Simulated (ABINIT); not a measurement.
# Mo (Im-3m): electron-phonon coupling, part 5 of 5

Wanted: the coupling constant λ of Mo (Im-3m) at ambient pressure.

ABINIT 10.8.3; DFT PBE, scalar-relativistic, plane waves, PseudoDojo norm-conserving pseudopotentials.

So far, electron-phonon coupling constant: step 10 (electron-phonon sums) 0.407. Also logarithmic mean frequency weighted by the coupling (K): step 10 273. The relaxed cell has a = 3.161 Å (conventional setting).

## 11. Electron-phonon sums

The same sum with Gaussians of 0.14 eV shows how far λ hangs on the way of summing.

eph.abi

```
# electron-phonon driver
optdriver 7
eph_task 1
getwfk_filepath "nscfo_WFK"
getddb_filepath "all_DDB"
getdvdb_filepath "all_DVDB"
ddb_ngqpt 4 4 4
eph_intmeth 1
eph_fsmear 0.005
eph_fsewin 0.15
symdynmat 0
dipdip 0
dipquad 0
quadquad 0
ph_ngqpt 12 12 12
ph_nqshift 1
ph_qshift 0.0 0.0 0.0
ph_intmeth 1
ph_smear 3.0 meV
ph_ndivsm 8
ph_nqpath 6
ph_qpath 
    0.0 0.0 0.0
    0.5 -0.5 0.5
    0.0 0.0 0.5
    0.0 0.0 0.0
    0.25 0.25 0.25
    0.5 -0.5 0.5
prtphdos 0

# basis, mesh and filling
ecut 36.0
ngkpt 36 36 36
nshiftk 1
shiftk 0.0 0.0 0.0
istwfk *1
occopt 7
tsmear 0.01
nband 13
nstep 100
diemac 1000000.0
prtebands 0
prtgsr 0

# cell and atoms
acell 5.173722897 5.173722897 5.173722897
rprim 
    -0.5773502692 0.5773502692 0.5773502692
    0.5773502692 -0.5773502692 0.5773502692
    0.5773502692 0.5773502692 -0.5773502692
ntypat 1
znucl 42
natom 1
typat 1
xred 
    0.0 0.0 0.0
pp_dirpath "./pseudo"
pseudos "Mo.upf"
```

The run is started by

```sh
$ OMP_NUM_THREADS=1 mpirun -n 8 abinit eph.abi > eph.log
```

eph.abo, the main output file:

```text
[banners, grids, parts of the stress and lines that vanish by symmetry left out]
- input  file    -> eph.abi
- output file    -> eph.abo
- root for input  files -> ephi
- root for output files -> epho

 Symmetries : space group Im -3 m (#229); Bravais cI (body-center cubic)
================================================================================
 Values of the parameters that define the memory need of the present run
     intxc =       0    ionmov =       0      iscf =       7    lmnmax =       6
     lnmax =       6     mgfft =      30  mpssoang =       3    mqgrid =    3001
     natom =       1  nloc_mem =       1    nspden =       1   nspinor =       1
    nsppol =       1      nsym =      48    n1xccc =    2501    ntypat =       1
    occopt =       7   xclevel =       2
-    mband =          13        mffmem =           1         mkmem =         155
       mpw =        1144          nfft =       27000          nkpt =        1240
================================================================================
================================================================================

--------------------------------------------------------------------------------
------------- Echo of variables that govern the present computation ------------
--------------------------------------------------------------------------------
-
- outvars: echo of selected default values
-   iomode0 =  0 , fftalg0 =312 , wfoptalg0 =  0
-
- outvars: echo of global parameters not present in the input file
-  max_nthreads =    1
-
 -outvars: echo values of preprocessed input variables --------
            acell      5.1737228970E+00  5.1737228970E+00  5.1737228970E+00 Bohr
              amu      9.59400000E+01
        ddb_ngqpt        4    4    4
           dipdip           0
          dipquad           0
             ecut      3.60000000E+01 Hartree
       eph_fsewin      1.50000000E-01 Hartree
       eph_fsmear      5.00000000E-03 Hartree
      eph_intmeth           1
-          fftalg         312
           istwfk        1    0    0    0    0    0    0    0    0    0
                         0    0    0    0    0    0    0    0    1    0
                         0    0    0    0    0    0    0    0    0    0
                         0    0    0    0    0    0    0    0    0    0
                         0    0    0    0    0    0    0    0    0    0
                       outvar_i_n : Printing only first  50 k-points.
              ixc     -101130
              kpt      0.00000000E+00  0.00000000E+00  0.00000000E+00
                       2.77777778E-02  0.00000000E+00  0.00000000E+00
                       5.55555556E-02  0.00000000E+00  0.00000000E+00
                       8.33333333E-02  0.00000000E+00  0.00000000E+00
                       [...]
                       outvar_i_n : Printing only first  50 k-points.
         kptrlatt       36    0    0      0   36    0      0    0   36
          kptrlen      1.86254024E+02
P           mkmem         155
            natom           1
            nband          13
            ngfft          30      30      30
             nkpt        1240
            nstep         100
             nsym          48
           ntypat           1
              occ      2.000000  2.000000  2.000000  2.000000  2.000000  2.000000
                       2.000000  0.000000  0.000000  0.000000  0.000000  0.000000
                       0.000000
                       2.000000  2.000000  2.000000  2.000000  2.000000  2.000000
                       [...]
                       prtocc : prtvol=0, do not print more k-points.
           occopt           7
        optdriver           7
       ph_intmeth        1
        ph_ndivsm           8
         ph_ngqpt       12   12   12
        ph_nqpath           6
         ph_smear      1.10247967E-04 Hartree
        prtebands           0
           prtgsr           0
         prtphdos           0
         quadquad           0
            rprim     -5.7735026920E-01  5.7735026920E-01  5.7735026920E-01
                       5.7735026920E-01 -5.7735026920E-01  5.7735026920E-01
                       5.7735026920E-01  5.7735026920E-01 -5.7735026920E-01
          spgroup         229
        symdynmat        0
           symrel      1  0  0   0  1  0   0  0  1      -1  0  0   0 -1  0   0  0 -1
                      -1 -1 -1   0  0  1   0  1  0       1  1  1   0  0 -1   0 -1  0
                       0  1  0   1  0  0  -1 -1 -1       0 -1  0  -1  0  0   1  1  1
                       0  0  1  -1 -1 -1   1  0  0       0  0 -1   1  1  1  -1  0  0
                       [...]
            typat      1
              wtk        0.00002    0.00026    0.00026    0.00026    0.00026    0.00026
                         0.00026    0.00026    0.00026    0.00026    0.00026    0.00026
                         0.00026    0.00026    0.00026    0.00026    0.00026    0.00026
                         0.00013    0.00051    0.00103    0.00103    0.00103    0.00103
                       [...]
                       outvars : Printing only first  50 k-points.
            znucl       42.00000

================================================================================

 chkinp: Checking input parameters for consistency.

================================================================================
== DATASET  1 ==================================================================
-   mpi_nproc: 8, omp_nthreads: 1 (-1 if OMP is not activated)

--- !DatasetInfo
iteration_state: {dtset: 1, }
dimensions: {natom: 1, nkpt: 1240, mband: 13, nsppol: 1, nspinor: 1, nspden: 1, mpw: 1144, }
cutoff_energies: {ecut:  36.0, pawecutdg:  -1.0, }
electrons: {nelect:   1.40000000E+01, charge:   0.00000000E+00, occopt:   7.00000000E+00, tsmear:   1.00000000E-02, }
meta: {optdriver: 7, eph_task: 1, }
...

 mkfilename: getwfk from: nscfo_WFK

 mkfilename: getddb from: all_DDB

 mkfilename: getdvdb from: all_DVDB

- Reading GS states from WFK file: nscfo_WFK
- Reading DDB from file: all_DDB
- Reading DVDB from file: all_DVDB

  ==== Info on the Cryst% object ====
 Real(R)+Recip(G) space primitive vectors, cartesian coordinates (Bohr,Bohr^-1):
 R(1)= -2.9870503  2.9870503  2.9870503  G(1)=  0.0000000  0.1673892  0.1673892
 R(2)=  2.9870503 -2.9870503  2.9870503  G(2)=  0.1673892  0.0000000  0.1673892
 R(3)=  2.9870503  2.9870503 -2.9870503  G(3)=  0.1673892  0.1673892  0.0000000
 Unit cell volume ucvol=  1.0660746E+02 bohr^3
 Angles (23,13,12)=  1.09471221E+02  1.09471221E+02  1.09471221E+02 degrees
 Time-reversal symmetry is present
 Reduced atomic positions [iatom, xred, symbol]:
    1)    0.0000000  0.0000000  0.0000000  Mo

 DDB file with 8 blocks has been read.
- Cannot find dielectric tensor and Born effective charges in DDB file: all_DDB
 Values initialized with zeros.
- Cannot find quadrupole tensor in DDB file: all_DDB
 Values initialized with zeros.
       Homogeneous q point set in the B.Z.
 Grid q points  :       64
  1)   0.00000000E+00  0.00000000E+00  0.00000000E+00
  2)   2.50000000E-01  0.00000000E+00  0.00000000E+00
  3)   5.00000000E-01  0.00000000E+00  0.00000000E+00
  4)  -2.50000000E-01  0.00000000E+00  0.00000000E+00
  5)   0.00000000E+00  2.50000000E-01  0.00000000E+00
  6)   2.50000000E-01  2.50000000E-01  0.00000000E+00
  7)   5.00000000E-01  2.50000000E-01  0.00000000E+00
  8)  -2.50000000E-01  2.50000000E-01  0.00000000E+00
  9)   0.00000000E+00  5.00000000E-01  0.00000000E+00
 10)   2.50000000E-01  5.00000000E-01  0.00000000E+00
 11)   5.00000000E-01  5.00000000E-01  0.00000000E+00
 12)  -2.50000000E-01  5.00000000E-01  0.00000000E+00
 13)   0.00000000E+00 -2.50000000E-01  0.00000000E+00
 14)   2.50000000E-01 -2.50000000E-01  0.00000000E+00
[...]
58)   2.50000000E-01  5.00000000E-01 -2.50000000E-01
 59)   5.00000000E-01  5.00000000E-01 -2.50000000E-01
 60)  -2.50000000E-01  5.00000000E-01 -2.50000000E-01
 61)   0.00000000E+00 -2.50000000E-01 -2.50000000E-01
 62)   2.50000000E-01 -2.50000000E-01 -2.50000000E-01
 63)   5.00000000E-01 -2.50000000E-01 -2.50000000E-01
 64)  -2.50000000E-01 -2.50000000E-01 -2.50000000E-01

 The interatomic forces have been obtained

--- Pseudopotential description ------------------------------------------------
- pspini: atom type   1  psp file is ./pseudo/Mo.upf

   2.23397132E+02                                ecore*ucvol(ha*bohr**3)
--------------------------------------------------------------------------------

 Linear tetrahedron method.
 Mesh step:  10.0 (meV) with npts: 9035
 From emin: -48.7 to emax:  41.7 (eV)
 Number of k-points in the IBZ: 1240
 Fermi level:   1.70488444E+01 (eV)
 Total electron DOS at Fermi level in states/eV:   5.85701922E-01
 Total number of electrons at eF:   14.0

- Writing electron DOS to file: epho_EDOS

 ==== Fermi surface info ====
 FS integration done with gaussian method and broadening:  0.1 (meV)
 Total number of k-points in the full mesh: 46656
 For spin: 1
    Number of BZ k-points close to the Fermi surface: 46656 [100.0 %]
    Maximum number of bands crossing the Fermi level: 6
    min band: 5
    Max band: 10

 q-point =    0.000000E+00    0.000000E+00    0.000000E+00
 Mode number    Frequency (Ha)  Linewidth (Ha)  Lambda(q,n)
    1        0.000000E+00    0.000000E+00    0.000000E+00
    2        0.000000E+00    0.000000E+00    0.000000E+00
    3        0.000000E+00    0.000000E+00    0.000000E+00

 q-point =    2.500000E-01    0.000000E+00    0.000000E+00
 Mode number    Frequency (Ha)  Linewidth (Ha)  Lambda(q,n)
    1        5.193727E-04    9.264906E-07    6.859708E-02
    2        6.053822E-04    1.642022E-06    8.948339E-02
    3        8.899614E-04    4.987015E-06    1.257538E-01

 q-point =    5.000000E-01    0.000000E+00    0.000000E+00
 Mode number    Frequency (Ha)  Linewidth (Ha)  Lambda(q,n)
    1        6.811729E-04    1.744221E-05    7.507745E-01
    2        9.032988E-04    2.240076E-06    5.483056E-02
    3        1.199502E-03    1.137780E-05    1.579352E-01

 q-point =    2.500000E-01    2.500000E-01    0.000000E+00
 Mode number    Frequency (Ha)  Linewidth (Ha)  Lambda(q,n)
    1        8.455765E-04    5.254533E-06    1.467747E-01
    2        9.056113E-04    3.644574E-06    8.875359E-02
    3        1.070788E-03    4.429348E-06    7.715355E-02

 q-point =    2.500000E-01    2.500000E-01    2.500000E-01
 Mode number    Frequency (Ha)  Linewidth (Ha)  Lambda(q,n)
    1        9.614355E-04    1.078724E-05    2.330735E-01
    2        9.614355E-04    1.078724E-05    2.330735E-01
[...]
q-point =   -2.500000E-01    2.500000E-01    2.500000E-01
 Mode number    Frequency (Ha)  Linewidth (Ha)  Lambda(q,n)
[...]
3        1.097776E-03    1.095929E-05    1.816261E-01

 q-point =    5.000000E-01    5.000000E-01    2.500000E-01
 Mode number    Frequency (Ha)  Linewidth (Ha)  Lambda(q,n)
    1        7.965452E-04    1.750874E-05    5.511334E-01
    2        1.008174E-03    9.884958E-06    1.942345E-01
    3        1.068160E-03    1.047342E-05    1.833321E-01

 q-point =    5.000000E-01    5.000000E-01    5.000000E-01
 Mode number    Frequency (Ha)  Linewidth (Ha)  Lambda(q,n)
    1        8.640517E-04    2.680165E-05    7.169763E-01
    2        8.640517E-04    2.680165E-05    7.169763E-01
    3        8.640517E-04    2.680163E-05    7.169758E-01

 lambda=   0.5489

== END DATASET(S) ==============================================================
================================================================================

 -outvars: echo values of variables after computation
            acell      5.1737228970E+00  5.1737228970E+00  5.1737228970E+00 Bohr
           etotal      0.0000000000E+00
            fcart      0.0000000000E+00  0.0000000000E+00  0.0000000000E+00
           strten      0.0000000000E+00  0.0000000000E+00  0.0000000000E+00
================================================================================
```

The job ended after 8.1 min (8 MPI ranks of Arm Neoverse V2, shared host; 65 min of CPU time).

Read from the output:

```
electron-phonon coupling constant                   : 0.5489
logarithmic mean frequency weighted by the coupling : 264.7 K
```

Couplings of single modes at the solved wavevectors; frequencies and widths converted from Hartree. Mode couplings:

| q (fractions) | mode | frequency (cm⁻¹) | lambda | linewidth (GHz) |
| --- | --- | --- | --- | --- |
| 0.25 0 0 | 1 | 114 | 0.0686 | 6.1 |
| 0.25 0 0 | 2 | 132.9 | 0.0895 | 10.8 |
| 0.25 0 0 | 3 | 195.3 | 0.1258 | 32.81 |
| 0.5 0 0 | 1 | 149.5 | 0.7508 | 114.8 |
| 0.5 0 0 | 2 | 198.3 | 0.0548 | 14.74 |
| 0.5 0 0 | 3 | 263.3 | 0.1579 | 74.86 |
| 0.25 0.25 0 | 1 | 185.6 | 0.1468 | 34.57 |
| 0.25 0.25 0 | 2 | 198.8 | 0.0888 | 23.98 |
| 0.25 0.25 0 | 3 | 235 | 0.0772 | 29.14 |
| 0.25 0.25 0.25 | 1 | 211 | 0.2331 | 70.98 |
| 0.25 0.25 0.25 | 2 | 211 | 0.2331 | 70.98 |
| 0.25 0.25 0.25 | 3 | 211 | 0.2331 | 70.98 |
| -0.25 0.25 0.25 | 1 | 146.9 | 0.221 | 32.61 |
| -0.25 0.25 0.25 | 2 | 146.9 | 0.221 | 32.61 |
| -0.25 0.25 0.25 | 3 | 240.9 | 0.1816 | 72.11 |
| 0.5 0.5 0.25 | 1 | 174.8 | 0.5511 | 115.2 |
| 0.5 0.5 0.25 | 2 | 221.3 | 0.1942 | 65.04 |
| 0.5 0.5 0.25 | 3 | 234.4 | 0.1833 | 68.91 |
| 0.5 0.5 0.5 | 1 | 189.6 | 0.717 | 176.3 |
| 0.5 0.5 0.5 | 2 | 189.6 | 0.717 | 176.3 |
| 0.5 0.5 0.5 | 3 | 189.6 | 0.717 | 176.3 |

ω_log is not in the output file: it is worked out here from the mode couplings with the weights of the stars. The run also writes an interpolated α²F; it is smeared by 3 meV, which distorts soft spectra, and is not used here.

λ sums to 0.55 on the q mesh, where the acoustic modes at Γ count as zero, against 0.41 by tetrahedra; the strongest single coupling, 0.75, is that of mode 1 at q = (0.5 0 0).

## 12. Electron-phonon sums

The same sum with Gaussians of 0.27 eV shows how far λ hangs on the way of summing.

Changes to eph.abi since step 11:

```diff
@@ -8,3 +8,3 @@
 eph_intmeth 1
-eph_fsmear 0.005
+eph_fsmear 0.01
 eph_fsewin 0.15
```

eph.abo, the main output file:

```text
[banners, grids, parts of the stress and lines that vanish by symmetry left out]
- input  file    -> eph.abi
- output file    -> eph.abo
- root for input  files -> ephi
[...]
Symmetries : space group Im -3 m (#229); Bravais cI (body-center cubic)
[...]
mpw =        1144          nfft =       27000          nkpt =        1240
[...]
== DATASET  1 ==================================================================
[...]
cutoff_energies: {ecut:  36.0, pawecutdg:  -1.0, }
[...]
Total number of k-points in the full mesh: 46656
[...]
lambda=   0.5634
[...]
fcart      0.0000000000E+00  0.0000000000E+00  0.0000000000E+00
           strten      0.0000000000E+00  0.0000000000E+00  0.0000000000E+00
================================================================================

[key lines of the parts left out:]
Fermi level:   1.70488444E+01 (eV)
```

Wall time 8.1 min (8 MPI ranks); 65 min of CPU time.

This step gave:

* electron-phonon coupling constant: 0.5634
* logarithmic mean frequency weighted by the coupling: 263.3 K

Couplings of single modes at the solved wavevectors; frequencies and widths converted from Hartree. Mode couplings:

```
  q (fractions)  mode  frequency (cm⁻¹)  lambda  linewidth (GHz)
       0.25 0 0     1               114  0.0953             8.47
       0.25 0 0     2             132.9  0.1016            12.27
       0.25 0 0     3             195.3  0.1199            31.28
        0.5 0 0     1             149.5  0.7628            116.6
        0.5 0 0     2             198.3  0.0598            16.06
        0.5 0 0     3             263.3  0.1068            50.63
    0.25 0.25 0     1             185.6  0.1386            32.64
    0.25 0.25 0     2             198.8  0.0966            26.11
    0.25 0.25 0     3               235  0.0893            33.74
 0.25 0.25 0.25     1               211  0.2095             63.8
 0.25 0.25 0.25     2               211  0.2095             63.8
 0.25 0.25 0.25     3               211  0.2095             63.8
-0.25 0.25 0.25     1             146.9  0.2671            39.42
-0.25 0.25 0.25     2             146.9  0.2671            39.42
-0.25 0.25 0.25     3             240.9  0.1774            70.44
   0.5 0.5 0.25     1             174.8  0.4783            99.97
   0.5 0.5 0.25     2             221.3  0.2456            82.23
   0.5 0.5 0.25     3             234.4  0.1928            72.47
    0.5 0.5 0.5     1             189.6  0.7881            193.8
    0.5 0.5 0.5     2             189.6  0.7881            193.8
    0.5 0.5 0.5     3             189.6  0.7881            193.8
```

ω_log is not in the output file: it is worked out here from the mode couplings with the weights of the stars. The run also writes an interpolated α²F; it is smeared by 3 meV, which distorts soft spectra, and is not used here.

λ sums to 0.56 on the q mesh, where the acoustic modes at Γ count as zero, against 0.41 by tetrahedra; the strongest single coupling, 0.79, is that of mode 1 at q = (0.5 0.5 0.5).

## 13. The ways of summing compared

On a dense enough mesh, tetrahedra and narrow Gaussians give the same coupling.

λ by way of summing:

| Fermi-surface sums | lambda (q mesh) | ω_log (K) | CPU time (s) |
| --- | --- | --- | --- |
| tetrahedra | 0.4069 | 273.1 | 1122 |
| Gaussian 0.005 Ha | 0.5489 | 264.7 | 3879 |
| Gaussian 0.01 Ha | 0.5634 | 263.3 | 3903 |

An estimate of Tc was made after this but is left out: it hangs exponentially on λ, which these sums or this cell don't settle.

On the q mesh λ spans 0.41 to 0.56, the two Gaussian sums agreeing with each other and not with the tetrahedra, so it is not settled.

## 14. What came out

| Item | Value |
| --- | --- |
| space group after relaxation | Im-3m |
| volume per atom | 15.8 Å³ |
| q mesh | 4×4×4 |
| lowest mode on the q mesh (acoustic ones at the zone centre apart) | 114 cm⁻¹ |
| zero-point energy per atom | 35.4 meV |
| heat capacity at 300 K | 23.2 J/(mol atoms K) |
| vibrational entropy at 300 K | 28.8 J/(mol atoms K) |
| electron-phonon coupling constant | 0.407 |
| logarithmic mean frequency weighted by the coupling | 273.1 K |
| density of states at the Fermi level | 0.586 states/eV/cell |
| imaginary modes on the q mesh | none |

**Reading.** These meshes don't fix the electron-phonon coupling of Mo (Im-3m): λ on the q mesh runs from 0.41 to 0.56 with the way of summing. Mo (Im-3m) is dynamically stable on the 4×4×4 mesh; its spectrum reaches 263 cm⁻¹. The base run prints -0.57 GPa, mostly the error of a finite basis; the relaxation, with a smoothed and higher cutoff, had brought the cell to rest. These are harmonic frequencies at zero temperature: anharmonic shifts and linewidths and thermal expansion are left out. In a metal the frequencies hang on the k mesh and the smearing, most of all near Kohn anomalies.

[Host names and launcher messages were left out of these logs when they were recorded.]

[Logs are printed without paths, hosts, clocks, repeated set-up lines and the standing remarks that a program may print on its own settings, such as how far it seeks lower states.]

[Hosts, paths, dates, database ids (printed as entryN), source tags and the programs' standing remarks are cut or masked in the printed files.]
